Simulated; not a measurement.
# Monolayer T-TaS2, strain +3 %: surface electronic structure, part 3 of 3

Aim: the bands that angle-resolved photoemission would see on monolayer T-TaS2, strain +3 %, and the vacuum level. The plain 1×1 cell leaves out the charge-density wave that the real sheet forms. Spin–orbit coupling is left out of the bands unless a step names it.

DFT, PBEsol, plane-wave PAW, scalar-relativistic; PAW set soft_1.

So far, work function, upper face (eV): step 2 (relaxing the atoms) 4.91.

### 3. Bands by layer (continued)

The intensity has structure finer than the step of the table below, so its rows give means over 0.5 eV, whole bins alone (the curve runs from -16.4 to 1.38 eV). Peaks (eV: height): S K-beta -4.03: 100.0, -2.73: 86.8; S K-beta, E along x -4.03: 98.1; S K-beta, E along y -4.03: 98.1; S K-beta, E along z -4.03: 104, -2.62: 98.3; S L2,3 -13.03: 99.9.

Shapes are the site's partial DOS without matrix elements, which overweights lines from ligand s bands. The intensity by emission energy less the core level's binding energy, zero at the Fermi level; means over each step; values in % of the unpolarised maximum:

```
emission energy less the core level's binding energy (eV)  S K-beta  S K-beta, E along x  S K-beta, E along y  S K-beta, E along z  S L2,3  Ta L-beta5
                                                    -16.0     0.415                0.388                0.388                0.469    1.32        12.8
                                                    -15.5     0.502                0.452                0.452                0.601    2.17        14.8
                                                    -15.0     0.671                0.565                0.565                0.882    4.82        17.1
                                                    -14.5     0.981                0.784                0.784                 1.37    12.3        19.6
                                                    -14.0      1.37                 1.11                 1.11                 1.87    23.1        22.1
                                                    -13.5      1.75                 1.45                 1.45                 2.35    53.0        24.1
                                                    -13.0      1.86                 1.52                 1.52                 2.53    90.7        25.4
                                                    -12.5      1.44                 1.20                 1.20                 1.91    39.0        25.7
                                                    -12.0      1.10                 1.00                 1.00                 1.28    9.17        25.5
                                                    -11.5      1.04                 1.01                 1.01                 1.11    3.79        25.1
                                                    -11.0      1.12                 1.12                 1.12                 1.12    2.12        25.0
                                                    -10.5      1.27                 1.29                 1.29                 1.23    1.36        25.6
                                                    -10.0      1.49                 1.53                 1.53                 1.41   0.958        26.9
                                                     -9.5      1.80                 1.87                 1.87                 1.67   0.716        29.1
                                                     -9.0      2.25                 2.36                 2.36                 2.04   0.562        32.3
                                                     -8.5      2.94                 3.11                 3.11                 2.59   0.461        36.7
                                                     -8.0      4.09                 4.40                 4.40                 3.46   0.398        42.5
                                                     -7.5      6.34                 7.03                 7.03                 4.97   0.375        49.7
                                                     -7.0      12.0                 13.9                 13.9                 8.20   0.474        58.4
                                                     -6.5      24.0                 28.0                 28.0                 16.1    1.14        68.1
                                                     -6.0      39.7                 42.7                 42.7                 33.8    3.01        78.1
                                                     -5.5      59.7                 61.7                 61.7                 55.7    4.54        87.4
                                                     -5.0      77.4                 82.8                 82.8                 66.5    3.57        94.7
                                                     -4.5      82.0                 83.1                 83.1                 79.8    2.34        99.0
                                                     -4.0      96.9                 95.0                 95.0                  101    4.79        99.6
                                                     -3.5      79.9                 79.2                 79.2                 81.5    4.02        96.6
                                                     -3.0      78.0                 74.9                 74.9                 84.2    2.21        91.2
                                                     -2.5      83.2                 76.5                 76.5                 96.5    2.11        84.8
                                                     -2.0      64.0                 54.6                 54.6                 82.7   0.781        78.6
                                                     -1.5      31.8                 28.5                 28.5                 38.4   0.272        73.0
                                                     -1.0      17.4                 15.5                 15.5                 21.2   0.543        67.7
                                                     -0.5      15.0                 12.0                 12.0                 20.7    1.03        62.2
                                                      0.0      9.68                 7.90                 7.90                 12.7   0.526        55.9
                                                      0.5      4.67                 4.05                 4.05                 5.72  0.0852        48.9
                                                      1.0      2.95                 2.66                 2.66                 3.48  0.0661        41.8
```

Sums over each group's atoms; left-over states aren't shared out by site. Site centres, by row:

```
  group  element  shell  occupied states  centre of occupied part (eV)  centre up to the window's top (eV)
layer 1        S     3s            1.741                        -12.23                               -11.3
layer 1        S     3p             4.38                        -3.837                              -2.481
layer 2       Ta     6s           0.6628                        -9.605                              -6.143
layer 2       Ta     5d             3.84                        -4.632                             -0.6279
layer 3        S     3s            1.741                        -12.23                               -11.3
layer 3        S     3p             4.38                        -3.837                              -2.481
```

The spectra weight each projected shell by its atomic cross section (Dirac–Hartree–Slater) and angular factor, for linear light with the analyser at 30° from the polarisation. Broadening, on top of any smearing of the DOS itself: a Gaussian of 0.6 eV and a Lorentzian of 0.1 eV plus 0.03 times the binding energy (full widths), Fermi edge at 20 K. Each atom is damped by exp[−depth/(λ cos θ)], θ = 75° from the normal, λ from the universal curve. The files freeze Ta 4f, so the spectra stop above those lines. Curves are cut 10 eV under the photon energy, above any shell that the free atom's threshold puts out of reach, or at the lower edge of the window: 11.2 eV at 21.2 eV, 16.4 eV at 60 eV, 16.4 eV at 150 eV, 16.4 eV at 1486.7 eV and 16.4 eV at 5950 eV. A star in tables and legends marks shells that hold the states left over by the projection (1.1 % of the filled ones), a stand-in for orbitals that the files don't project on. Dipole terms alone, which is rough above 3 keV; no background, satellites or final-state effects.

How the area divides among the shells (%):

```
shell  21.2 eV  60 eV  150 eV  1486.7 eV  5950 eV
 S 3s      0.0   26.7    28.8       38.0     44.5
 S 3p     51.4   45.9    68.3       18.8      4.9
Ta 6s      0.0    0.1     0.3        1.6      4.9
Ta 5d     48.3   27.2     2.6       41.4     45.0
```

Cross sections used, in Mb an electron:

```
shell  21.2 eV  60 eV  150 eV  1486.7 eV  5950 eV
 S 3s        -   0.19   0.067     9.8e-4   3.4e-5
 S 3p      1.1   0.18   0.071     2.5e-4   2.5e-6
Ta 6s    0.025  0.013  0.0056     2.3e-4   2.0e-5
Ta 5d      5.2   0.43  0.0093     0.0012   4.0e-5
```

Regions along c: top from 10.1 to 14.4 Å, middle from 8.4 to 9.6 Å.

States with weight above 0.08 nearest the zero at K of the zone, within the window kept, -6.7 to 4.2 eV (levels that the program groups as degenerate share a row):

```
E (eV)  weight, total  weight, top  weight, middle  spin
 -3.55           2.00         0.55            0.58  down
 -3.55           2.00         0.55            0.58    up
 -3.38           1.00         0.39            0.05  down
 -3.38           1.00         0.39            0.05    up
  0.89           1.00         0.07            0.58  down
  0.89           1.00         0.07            0.58    up
  1.63           2.00         0.28            1.08  down
  1.63           2.00         0.28            1.08    up
  4.18           2.00         0.37            0.83  down
  4.18           2.00         0.37            0.83    up
```

States with weight above 0.08 nearest the zero at Γ of the zone, within the window kept, -6.7 to 4.2 eV (levels that the program groups as degenerate share a row):

```
E (eV)  weight, total  weight, top  weight, middle  spin
 -2.46           1.00         0.30            0.14  down
 -2.46           1.00         0.30            0.14    up
 -1.04           2.00         0.74            0.09  down
 -1.04           2.00         0.74            0.09    up
 -0.10           2.00         0.15            1.09  down
 -0.10           2.00         0.15            1.09    up
  0.64           1.00         0.23            0.24  down
  0.64           1.00         0.23            0.24    up
  4.04           2.00         0.56            0.69  down
  4.04           2.00         0.56            0.69    up
```

States with weight above 0.08 nearest the zero at M of the zone, within the window kept, -6.7 to 4.2 eV (levels that the program groups as degenerate share a row):

```
E (eV)  weight, total  weight, top  weight, middle  spin
 -2.80           1.00         0.31            0.20  down
 -2.80           1.00         0.31            0.20    up
 -2.25           1.00         0.34            0.10  down
 -2.25           1.00         0.34            0.10    up
 -0.92           1.00         0.20            0.32  down
 -0.92           1.00         0.20            0.32    up
  2.01           1.00         0.01            0.83  down
  2.01           1.00         0.01            0.83    up
  2.41           1.00         0.03            0.71  down
  2.41           1.00         0.03            0.71    up
```

The largest force component on a free atom is 0.174 eV/Å. The relaxation held a dispersion term that this run leaves out, so the two needn't agree; the term doesn't enter the levels. The work function differs by 0.19 eV from that of the relaxation's coarser mesh, a measure of the mesh error. The starting moments died away, so the state found is non-magnetic. At the Fermi level the DOS is 1.60 states/eV a cell, and on the broadened curves Ta 5d holds 74 % of the total there.

### 4. Summary of results

| Property | Result |
| --- | --- |
| work function | 5.10 eV |

What this shows: The Fermi level of monolayer T-TaS2, strain +3 % lies 5.10 eV below the vacuum. At 21.2 eV the valence spectrum has its highest listed peaks within 10.8 eV at 0.3 eV (Ta 5d), 2.6 eV (S 3p), 4.0 eV (Ta 5d) and 5.0 eV (S 3p). At 1486.7 eV the valence spectrum has its highest listed peaks within 13 eV at 0.3 eV (Ta 5d), 2.7 eV (S 3p), 4.0 eV (Ta 5d) and 5.1 eV (Ta 5d), and the deeper S 3s line at 13.1 eV is higher still. The shell named is the one with most of the intensity, cross sections included, not always the one with most states there. This material forms a charge-density wave below an ordering temperature, which the 1×1 cell can't hold. The strain counts from the parent's lattice, not from this functional's own. Small or evenly spaced maxima in the DOS and spectra can be ripples of the k-mesh. Spin–orbit coupling is left out, which matters for the heavy atoms here.

What the underlying runs cost (TaS2, 3 atoms, cutoff 420 eV), all on 4 threads of Arm Neoverse V1, shared host:

| run | level | k-mesh | wall time |
| --- | --- | --- | --- |
| relaxation of atoms | PBEsol+D3(BJ), spin-polarised | 6×6×1 | 2.8 s |
| SCF, states at listed k-points and DOS | PBEsol, spin-polarised | 12×12×1 | 7.8 s |

[Logs are printed without paths, hosts, clocks, repeated set-up lines and the standing remarks that a program may print on its own settings, such as how far it seeks lower states.]

[Hosts, paths, dates, database ids (printed as entryN), source tags and the programs' standing remarks are cut or masked in the printed files.]

[Maps of the electrostatic potential energy from the program leave out the sawtooth potential of an applied field or a dipole correction, so their vacuum need not be flat; work functions include it.]
